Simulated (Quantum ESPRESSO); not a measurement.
# SnO2 (Cassiterite): band edges against volume

How do the gap and the masses of SnO2 (Cassiterite) follow its volume? The cell was relaxed beforehand at this level; its volume lies 1.7 % over that of the starting entry.

Method: DFT PBEsol, scalar-relativistic, plane waves, GBRV ultrasoft pseudopotentials, in Quantum ESPRESSO 7.5.

Most raw output is cut from this account.

## Step 1: Starting point

The structure is tetragonal, space group P4_2/mnm (No. 136). The conventional cell has a = 4.759 Å, b = 4.759 Å, c = 3.211 Å, α = 90.00°, β = 90.00°, γ = 90.00°. Nearest to Sn lie 6 O at 2.06 to 2.07 Å. O has 3 Sn at 2.06 to 2.07 Å nearest. Farther neighbours and most contacts between anions are not listed.

## Step 2: Ground state

The ground state of the cell from which the strained cells are made.

scf.in reads:

```
 &control
    calculation='scf',
    prefix='x',
    outdir='./tmp',
    pseudo_dir='./pseudo',
    tprnfor=.true.,
    tstress=.true.,
 /
 &system
    ibrav=0,
    nat=6,
    ntyp=2,
    ecutwfc=45.0,
    ecutrho=270.0,
    occupations='fixed',
    nbnd=28,
 /
 &electrons
    conv_thr=1.0d-12,
    mixing_beta=0.7,
    electron_maxstep=100,
 /
ATOMIC_SPECIES
 Sn    118.7100  Sn.upf
 O      15.9990  O.upf
CELL_PARAMETERS angstrom
     4.758994353    0.000000000    0.000000000
     0.000000000    4.758994353    0.000000000
     0.000000000    0.000000000    3.210808480
ATOMIC_POSITIONS crystal
 Sn     0.000000000   0.000000000   0.000000000
 Sn     0.500000000   0.500000000   0.500000000
 O      0.306190928   0.306190928   0.000000000
 O      0.193809072   0.806190928   0.500000000
 O      0.693809072   0.693809072   0.000000000
 O      0.806190928   0.193809072   0.500000000
K_POINTS automatic
 6 6 8 0 0 0
```

On the command line:

```bash
$ OMP_NUM_THREADS=1 mpirun -n 4 pw.x -nk 4 -in scf.in > scf.out
```

Elapsed: 26 s, on 4 MPI ranks of Arm Neoverse V1, shared host; peak memory 0.11 GiB.

This step gave:

| Property | Result |
| --- | --- |
| free energy | -6080.4667 eV |
| energy per atom | -1013.4111 eV |
| volume per atom | 12.12 Å³ |
| pressure | -0.1483 GPa |
| gap on the ground-state mesh | 0.9707 eV |

At this level the gap is 0.97 eV on the k-mesh of the self-consistent run, which can miss the band edges.

## Step 3: Cell, V/V0 = 1

Only what the input leaves free is relaxed, among it some of the cell's degrees of freedom.

The unstrained member of the series.

relax.in, as its differences from scf.in of step 2:

```diff
@@ -1,3 +1,3 @@
  &control
-    calculation='scf',
+    calculation='vc-relax',
     prefix='x',
@@ -7,2 +7,5 @@
     tstress=.true.,
+    forc_conv_thr=1.5d-04,
+    etot_conv_thr=1.0d-06,
+    nstep=40,
  /
@@ -14,9 +17,16 @@
     ecutrho=270.0,
-    occupations='fixed',
-    nbnd=28,
+    occupations='smearing',
+    smearing='gaussian',
+    degauss=0.001,
  /
  &electrons
-    conv_thr=1.0d-12,
+    conv_thr=1.0d-10,
     mixing_beta=0.7,
     electron_maxstep=100,
+ /
+ &ions
+ /
+ &cell
+    press_conv_thr=0.1,
+    cell_dofree='shape',
  /
```

On the command line:

```bash
$ OMP_NUM_THREADS=1 mpirun -n 4 pw.x -nk 4 -in relax.in > relax.out
```

Run time: 74 s. Hardware: 4 MPI ranks; peak memory 0.11 GiB.

Little changed from the start: no atom moved by 0.005 Å and no cell edge by 0.1 %.

The pressure is -0.14 GPa.

## Step 4: Band edges, V/V0 = 1

The curvature is taken from levels at small steps around each extremum, in 13 directions and at two step lengths.

bands.in reads:

```
 &control
  verbosity = 'high'
    calculation='bands',
    prefix='x',
    outdir='./tmp',
    pseudo_dir='./pseudo',
 /
 &system
  nbnd = 38
    ibrav=0,
    nat=6,
    ntyp=2,
    ecutwfc=45.0,
    ecutrho=270.0,
    occupations='smearing',
    smearing='gaussian',
    degauss=0.001,
 /
 &electrons
  diago_full_acc = .true.
  diago_thr_init = 1.0d-9
    conv_thr=1.0d-10,
    mixing_beta=0.7,
    electron_maxstep=100,
 /
  ATOMIC_SPECIES
 Sn    118.7100  Sn.upf
 O      15.9990  O.upf
CELL_PARAMETERS angstrom
     4.759255942    0.000000000    0.000000000
     0.000000000    4.759255942    0.000000000
     0.000000000    0.000000000    3.210455530
ATOMIC_POSITIONS crystal
 Sn     0.000000000   0.000000000   0.000000000
 Sn     0.500000000   0.500000000   0.500000000
 O      0.306190813   0.306190813   0.000000000
 O      0.193809187   0.806190813   0.500000000
 O      0.693809187   0.693809187   0.000000000
 O      0.806190813   0.193809187   0.500000000
K_POINTS crystal
 106
   0.000000000  0.000000000  0.000000000 1
   0.006059673  0.000000000  0.000000000 1
   0.000000000  0.006059673  0.000000000 1
   0.000000000  0.000000000  0.004087679 1
   0.004284836  0.004284836  0.000000000 1
   0.004284836 -0.004284836  0.000000000 1
   0.004284836  0.000000000  0.002890425 1
   0.004284836  0.000000000 -0.002890425 1
      [... 98 more points cut here ...]
```

On the command line:

```bash
$ OMP_NUM_THREADS=1 mpirun -n 4 pw.x -nk 4 -in bands.in > bands.out
```

Run time: 29 s. Hardware: 4 MPI ranks; peak memory 0.09 GiB.

Principal masses from central differences at 0.008 and 0.03 1/Å; none where several bands meet, where no mass tensor could be fitted or where the gap at the point is too small for a parabola; 0.04 and 0.08 1/Å away from Γ, extrapolated to zero step, since the plane-wave count jumps with k. Band extrema:

```
      band  point  k1  k2  k3  valleys in the zone  degeneracy  E - E_VBM (eV)  direct gap there (eV)  m1 (m_e)  m2 (m_e)  m3 (m_e)  DOS mass of one valley (m_e)  conductivity mass (m_e)  non-parabolicity (1/eV)
conduction      Γ   0   0   0                    1           1          0.9713                 0.9713      0.17     0.188     0.188                         0.182                    0.182                        -
   valence      Γ   0   0   0                    1           1               0                 0.9713      1.26      1.26      1.75                          1.41                     1.39                        -
```

The gap is 0.971 eV.

## Step 5: Cell, V/V0 = 0.98

The volume is imposed; shape and ions relax where symmetry leaves them free.

The cell differs from the one that the last finished run ended in (a 4.759 → 4.727 Å, b 4.759 → 4.727 Å, c 3.210 → 3.189 Å).

relax.in, as its differences from that of step 3:

```diff
@@ -36,5 +36,5 @@
 CELL_PARAMETERS angstrom
-     4.758994353    0.000000000    0.000000000
-     0.000000000    4.758994353    0.000000000
-     0.000000000    0.000000000    3.210808480
+     4.727053831    0.000000000    0.000000000
+     0.000000000    4.727053831    0.000000000
+     0.000000000    0.000000000    3.189258780
 ATOMIC_POSITIONS crystal
```

On the command line:

```bash
$ OMP_NUM_THREADS=1 mpirun -n 4 pw.x -nk 4 -in relax.in > relax.out
```

It took 1.9 min on 4 MPI ranks; peak memory 0.12 GiB; 7.4 min of CPU time.

Step by step:

```
step  energy less that of the first step (eV)  largest force (eV/Å)  volume (Å³)
   1                                   0.0000                0.0699        71.26
   2                                  -0.0008                0.0260        71.26
   3                                  -0.0011                0.0097        71.26
   4                                  -0.0011                0.0072        71.26
   5                                  -0.0011                0.0011        71.26
   6                                  -0.0010                0.0012        71.26
```

```csv
"conventional cell, symmetrised",before,after,change
a (Å),4.727,4.720,-0.2 %
b (Å),4.727,4.720,-0.2 %
c (Å),3.189,3.199,+0.3 %
volume (Å³/atom),11.88,11.88,+0.0 %
```

Final coordinates:

```xyz
6
Lattice="4.7196 0.0000 0.0000 0.0000 4.7196 0.0000 0.0000 0.0000 3.1994" Properties=species:S:1:pos:R:3 pbc="T T T"
Sn    0.0000    0.0000    0.0000
Sn    2.3598    2.3598    1.5997
O     1.4437    1.4437    0.0000
O     0.9161    3.8034    1.5997
O     3.2759    3.2759    0.0000
O     3.8034    0.9161    1.5997
```

The pressure is 3.96 GPa.

The cell grew by 0.0 % in volume.

## Step 6: Band edges, V/V0 = 0.98

bands.in reads:

```
 &control
  verbosity = 'high'
    calculation='bands',
    prefix='x',
    outdir='./tmp',
    pseudo_dir='./pseudo',
 /
 &system
  nbnd = 38
    ibrav=0,
    nat=6,
    ntyp=2,
    ecutwfc=45.0,
    ecutrho=270.0,
    occupations='smearing',
    smearing='gaussian',
    degauss=0.001,
 /
 &electrons
  diago_full_acc = .true.
  diago_thr_init = 1.0d-9
    conv_thr=1.0d-10,
    mixing_beta=0.7,
    electron_maxstep=100,
 /
  ATOMIC_SPECIES
 Sn    118.7100  Sn.upf
 O      15.9990  O.upf
CELL_PARAMETERS angstrom
     4.719580259    0.000000000    0.000000000
     0.000000000    4.719580259    0.000000000
     0.000000000    0.000000000    3.199367318
ATOMIC_POSITIONS crystal
 Sn     0.000000000   0.000000000   0.000000000
 Sn     0.500000000   0.500000000   0.500000000
 O      0.305885398   0.305885398   0.000000000
 O      0.194114602   0.805885398   0.500000000
 O      0.694114602   0.694114602   0.000000000
 O      0.805885398   0.194114602   0.500000000
K_POINTS crystal
 106
   0.000000000  0.000000000  0.000000000 1
   0.006009156  0.000000000  0.000000000 1
   0.000000000  0.006009156  0.000000000 1
   0.000000000  0.000000000  0.004073561 1
   0.004249115  0.004249115  0.000000000 1
   0.004249115 -0.004249115  0.000000000 1
   0.004249115  0.000000000  0.002880443 1
   0.004249115  0.000000000 -0.002880443 1
      [... 98 more points cut here ...]
```

On the command line:

```bash
$ OMP_NUM_THREADS=1 mpirun -n 4 pw.x -nk 4 -in bands.in > bands.out
```

The job ended after 29 s (4 MPI ranks; peak memory 0.12 GiB; 1.9 min of CPU time).

Principal masses from central differences at 0.008 and 0.03 1/Å; none where several bands meet, where no mass tensor could be fitted or where the gap at the point is too small for a parabola; 0.04 and 0.08 1/Å away from Γ, extrapolated to zero step, since the plane-wave count jumps with k. Band extrema:

```csv
band,point,k1,k2,k3,valleys in the zone,degeneracy,E - E_VBM (eV),direct gap there (eV),m1 (m_e),m2 (m_e),m3 (m_e),DOS mass of one valley (m_e),conductivity mass (m_e),non-parabolicity (1/eV)
conduction,Γ,0,0,0,1,1,1.182,1.182,0.179,0.201,0.201,0.193,0.193,-
valence,Γ,0,0,0,1,1,0,1.182,1.25,1.25,1.68,1.38,1.36,-
```

The gap is 1.182 eV, +211 meV against the first member of the series.

## Step 7: Cell, V/V0 = 1.02

The cell differs from the one that the last finished run ended in (a 4.720 → 4.791 Å, b 4.720 → 4.791 Å, c 3.199 → 3.232 Å).

relax.in, as its differences from that of step 5:

```diff
@@ -36,5 +36,5 @@
 CELL_PARAMETERS angstrom
-     4.727053831    0.000000000    0.000000000
-     0.000000000    4.727053831    0.000000000
-     0.000000000    0.000000000    3.189258780
+     4.790511790    0.000000000    0.000000000
+     0.000000000    4.790511790    0.000000000
+     0.000000000    0.000000000    3.232072732
 ATOMIC_POSITIONS crystal
```

On the command line:

```bash
$ OMP_NUM_THREADS=1 mpirun -n 4 pw.x -nk 4 -in relax.in > relax.out
```

The job ended after 2.1 min (4 MPI ranks; peak memory 0.12 GiB; 8.5 min of CPU time).

Relaxation path:

```
step  energy less that of the first step (eV)  largest force (eV/Å)  volume (Å³)
   1                                   0.0000                0.0652        74.17
   2                                  -0.0008                0.0324        74.17
   3                                  -0.0012                0.0027        74.17
   4                                  -0.0013                0.0063        74.17
   5                                  -0.0013                0.0043        74.17
   6                                  -0.0013                0.0003        74.17
   7                                  -0.0011                0.0004        74.17
```

```csv
"conventional cell, symmetrised",before,after,change
a (Å),4.791,4.799,+0.2 %
b (Å),4.791,4.799,+0.2 %
c (Å),3.232,3.220,-0.4 %
volume (Å³/atom),12.36,12.36,+0.0 %
```

The pressure is -3.74 GPa.

The cell grew by 0.0 % in volume.

## Step 8: Band edges, V/V0 = 1.02

bands.in reads:

```
 &control
  verbosity = 'high'
    calculation='bands',
    prefix='x',
    outdir='./tmp',
    pseudo_dir='./pseudo',
 /
 &system
  nbnd = 38
    ibrav=0,
    nat=6,
    ntyp=2,
    ecutwfc=45.0,
    ecutrho=270.0,
    occupations='smearing',
    smearing='gaussian',
    degauss=0.001,
 /
 &electrons
  diago_full_acc = .true.
  diago_thr_init = 1.0d-9
    conv_thr=1.0d-10,
    mixing_beta=0.7,
    electron_maxstep=100,
 /
  ATOMIC_SPECIES
 Sn    118.7100  Sn.upf
 O      15.9990  O.upf
CELL_PARAMETERS angstrom
     4.799238252    0.000000000    0.000000000
     0.000000000    4.799238252    0.000000000
     0.000000000    0.000000000    3.220329653
ATOMIC_POSITIONS crystal
 Sn     0.000000000   0.000000000   0.000000000
 Sn     0.500000000   0.500000000   0.500000000
 O      0.306559838   0.306559838   0.000000000
 O      0.193440162   0.806559838   0.500000000
 O      0.693440162   0.693440162   0.000000000
 O      0.806559838   0.193440162   0.500000000
K_POINTS crystal
 106
   0.000000000  0.000000000  0.000000000 1
   0.006110580  0.000000000  0.000000000 1
   0.000000000  0.006110580  0.000000000 1
   0.000000000  0.000000000  0.004100251 1
   0.004320833  0.004320833  0.000000000 1
   0.004320833 -0.004320833  0.000000000 1
   0.004320833  0.000000000  0.002899315 1
   0.004320833  0.000000000 -0.002899315 1
      [... 98 more points cut here ...]
```

On the command line:

```bash
$ OMP_NUM_THREADS=1 mpirun -n 4 pw.x -nk 4 -in bands.in > bands.out
```

It took 30 s on 4 MPI ranks; peak memory 0.12 GiB.

Principal masses from central differences at 0.008 and 0.03 1/Å; none where several bands meet, where no mass tensor could be fitted or where the gap at the point is too small for a parabola; 0.04 and 0.08 1/Å away from Γ, extrapolated to zero step, since the plane-wave count jumps with k. Band extrema:

| band | point | k1 | k2 | k3 | valleys in the zone | degeneracy | E - E_VBM (eV) | direct gap there (eV) | m1 (m_e) | m2 (m_e) | m3 (m_e) | DOS mass of one valley (m_e) | conductivity mass (m_e) | non-parabolicity (1/eV) |
| --- | --- | --- | --- | --- | --- | --- | --- | --- | --- | --- | --- | --- | --- | --- |
| conduction | Γ | 0 | 0 | 0 | 1 | 1 | 0.7766 | 0.7766 | 0.161 | 0.176 | 0.176 | 0.171 | 0.171 | - |
| valence | Γ | 0 | 0 | 0 | 1 | 1 | 0 | 0.7766 | 1.28 | 1.28 | 1.82 | 1.43 | 1.42 | - |

The gap is 0.777 eV, -195 meV against the first member of the series.

## Step 9: Cell, V/V0 = 0.96

The cell differs from the one that the last finished run ended in (a 4.799 → 4.695 Å, b 4.799 → 4.695 Å, c 3.220 → 3.167 Å).

relax.in, as its differences from that of step 7:

```diff
@@ -36,5 +36,5 @@
 CELL_PARAMETERS angstrom
-     4.790511790    0.000000000    0.000000000
-     0.000000000    4.790511790    0.000000000
-     0.000000000    0.000000000    3.232072732
+     4.694675734    0.000000000    0.000000000
+     0.000000000    4.694675734    0.000000000
+     0.000000000    0.000000000    3.167413857
 ATOMIC_POSITIONS crystal
```

On the command line:

```bash
$ OMP_NUM_THREADS=1 mpirun -n 4 pw.x -nk 4 -in relax.in > relax.out
```

The job ended after 2.1 min (4 MPI ranks; peak memory 0.12 GiB).

Step by step:

```csv
step,energy less that of the first step (eV),largest force (eV/Å),volume (Å³)
1,0.0000,0.1455,69.81
2,-0.0036,0.0426,69.81
3,-0.0045,0.0223,69.81
4,-0.0046,0.0170,69.81
5,-0.0046,0.0015,69.81
6,-0.0046,0.0006,69.81
7,-0.0050,0.0006,69.81
```

```csv
"conventional cell, symmetrised",before,after,change
a (Å),4.695,4.680,-0.3 %
b (Å),4.695,4.680,-0.3 %
c (Å),3.167,3.188,+0.6 %
volume (Å³/atom),11.63,11.63,-0.0 %
```

The pressure is 8.58 GPa.

The cell shrank by 0.0 % in volume.

## Step 10: Band edges, V/V0 = 0.96

bands.in reads:

```
 &control
  verbosity = 'high'
    calculation='bands',
    prefix='x',
    outdir='./tmp',
    pseudo_dir='./pseudo',
 /
 &system
  nbnd = 38
    ibrav=0,
    nat=6,
    ntyp=2,
    ecutwfc=45.0,
    ecutrho=270.0,
    occupations='smearing',
    smearing='gaussian',
    degauss=0.001,
 /
 &electrons
  diago_full_acc = .true.
  diago_thr_init = 1.0d-9
    conv_thr=1.0d-10,
    mixing_beta=0.7,
    electron_maxstep=100,
 /
  ATOMIC_SPECIES
 Sn    118.7100  Sn.upf
 O      15.9990  O.upf
CELL_PARAMETERS angstrom
     4.679529742    0.000000000    0.000000000
     0.000000000    4.679529742    0.000000000
     0.000000000    0.000000000    3.187950648
ATOMIC_POSITIONS crystal
 Sn     0.000000000   0.000000000   0.000000000
 Sn     0.500000000   0.500000000   0.500000000
 O      0.305669240   0.305669240   0.000000000
 O      0.194330760   0.805669240   0.500000000
 O      0.694330760   0.694330760   0.000000000
 O      0.805669240   0.194330760   0.500000000
K_POINTS crystal
 106
   0.000000000  0.000000000  0.000000000 1
   0.005958162  0.000000000  0.000000000 1
   0.000000000  0.005958162  0.000000000 1
   0.000000000  0.000000000  0.004059025 1
   0.004213057  0.004213057  0.000000000 1
   0.004213057 -0.004213057  0.000000000 1
   0.004213057  0.000000000  0.002870164 1
   0.004213057  0.000000000 -0.002870164 1
      [... 98 more points cut here ...]
```

On the command line:

```bash
$ OMP_NUM_THREADS=1 mpirun -n 4 pw.x -nk 4 -in bands.in > bands.out
```

Wall time 29 s (4 MPI ranks); peak memory 0.12 GiB; 2 min of CPU time.

Principal masses from central differences at 0.008 and 0.03 1/Å; none where several bands meet, where no mass tensor could be fitted or where the gap at the point is too small for a parabola; 0.04 and 0.08 1/Å away from Γ, extrapolated to zero step, since the plane-wave count jumps with k. Band extrema:

| band | point | k1 | k2 | k3 | valleys in the zone | degeneracy | E - E_VBM (eV) | direct gap there (eV) | m1 (m_e) | m2 (m_e) | m3 (m_e) | DOS mass of one valley (m_e) | conductivity mass (m_e) | non-parabolicity (1/eV) |
| --- | --- | --- | --- | --- | --- | --- | --- | --- | --- | --- | --- | --- | --- | --- |
| conduction | Γ | 0 | 0 | 0 | 1 | 1 | 1.407 | 1.407 | 0.188 | 0.213 | 0.213 | 0.204 | 0.204 | - |
| valence | Γ | 0 | 0 | 0 | 1 | 1 | 0 | 1.407 | 1.23 | 1.23 | 1.62 | 1.35 | 1.34 | - |

The gap is 1.407 eV, +436 meV against the first member of the series.

## Step 11: Cell, V/V0 = 1.04

The cell differs from the one that the last finished run ended in (a 4.680 → 4.822 Å, b 4.680 → 4.822 Å, c 3.188 → 3.253 Å).

relax.in, as its differences from that of step 9:

```diff
@@ -36,5 +36,5 @@
 CELL_PARAMETERS angstrom
-     4.694675734    0.000000000    0.000000000
-     0.000000000    4.694675734    0.000000000
-     0.000000000    0.000000000    3.167413857
+     4.821619881    0.000000000    0.000000000
+     0.000000000    4.821619881    0.000000000
+     0.000000000    0.000000000    3.253060805
 ATOMIC_POSITIONS crystal
```

On the command line:

```bash
$ OMP_NUM_THREADS=1 mpirun -n 4 pw.x -nk 4 -in relax.in > relax.out
```

Elapsed: 2.2 min, on 4 MPI ranks; peak memory 0.12 GiB; 8.7 min of CPU time.

The pressure is -6.90 GPa.

## Step 12: Band edges, V/V0 = 1.04

bands.in reads:

```
 &control
  verbosity = 'high'
    calculation='bands',
    prefix='x',
    outdir='./tmp',
    pseudo_dir='./pseudo',
 /
 &system
  nbnd = 38
    ibrav=0,
    nat=6,
    ntyp=2,
    ecutwfc=45.0,
    ecutrho=270.0,
    occupations='smearing',
    smearing='gaussian',
    degauss=0.001,
 /
 &electrons
  diago_full_acc = .true.
  diago_thr_init = 1.0d-9
    conv_thr=1.0d-10,
    mixing_beta=0.7,
    electron_maxstep=100,
 /
  ATOMIC_SPECIES
 Sn    118.7100  Sn.upf
 O      15.9990  O.upf
CELL_PARAMETERS angstrom
     4.839244309    0.000000000    0.000000000
     0.000000000    4.839244309    0.000000000
     0.000000000    0.000000000    3.229408793
ATOMIC_POSITIONS crystal
 Sn     0.000000000   0.000000000   0.000000000
 Sn     0.500000000   0.500000000   0.500000000
 O      0.307015074   0.307015074   0.000000000
 O      0.192984926   0.807015074   0.500000000
 O      0.692984926   0.692984926   0.000000000
 O      0.807015074   0.192984926   0.500000000
K_POINTS crystal
 106
   0.000000000  0.000000000  0.000000000 1
   0.006161517  0.000000000  0.000000000 1
   0.000000000  0.006161517  0.000000000 1
   0.000000000  0.000000000  0.004111811 1
   0.004356851  0.004356851  0.000000000 1
   0.004356851 -0.004356851  0.000000000 1
   0.004356851  0.000000000  0.002907489 1
   0.004356851  0.000000000 -0.002907489 1
      [... 98 more points cut here ...]
```

On the command line:

```bash
$ OMP_NUM_THREADS=1 mpirun -n 4 pw.x -nk 4 -in bands.in > bands.out
```

The job ended after 31 s (4 MPI ranks; peak memory 0.12 GiB).

Principal masses from central differences at 0.008 and 0.03 1/Å; none where several bands meet, where no mass tensor could be fitted or where the gap at the point is too small for a parabola; 0.04 and 0.08 1/Å away from Γ, extrapolated to zero step, since the plane-wave count jumps with k. Band extrema:

| band | point | k1 | k2 | k3 | valleys in the zone | degeneracy | E - E_VBM (eV) | direct gap there (eV) | m1 (m_e) | m2 (m_e) | m3 (m_e) | DOS mass of one valley (m_e) | conductivity mass (m_e) | non-parabolicity (1/eV) |
| --- | --- | --- | --- | --- | --- | --- | --- | --- | --- | --- | --- | --- | --- | --- |
| conduction | Γ | 0 | 0 | 0 | 1 | 1 | 0.5979 | 0.5979 | 0.154 | 0.163 | 0.163 | 0.16 | 0.16 | - |
| valence | Γ | 0 | 0 | 0 | 1 | 1 | 0 | 0.5979 | 1.29 | 1.29 | 1.89 | 1.47 | 1.45 | - |

The gap is 0.598 eV, -373 meV against the first member of the series.

(Continued in part 2 of 2.)

[Launcher and loader lines and one remark on files are left out of these logs.]

[Logs are printed without paths, hosts, clocks, repeated set-up lines and the standing remarks that a program may print on its own settings, such as how far it seeks lower states.]

[Hosts, paths, dates, database ids (printed as entryN), source tags and the programs' standing remarks are cut or masked in the printed files.]
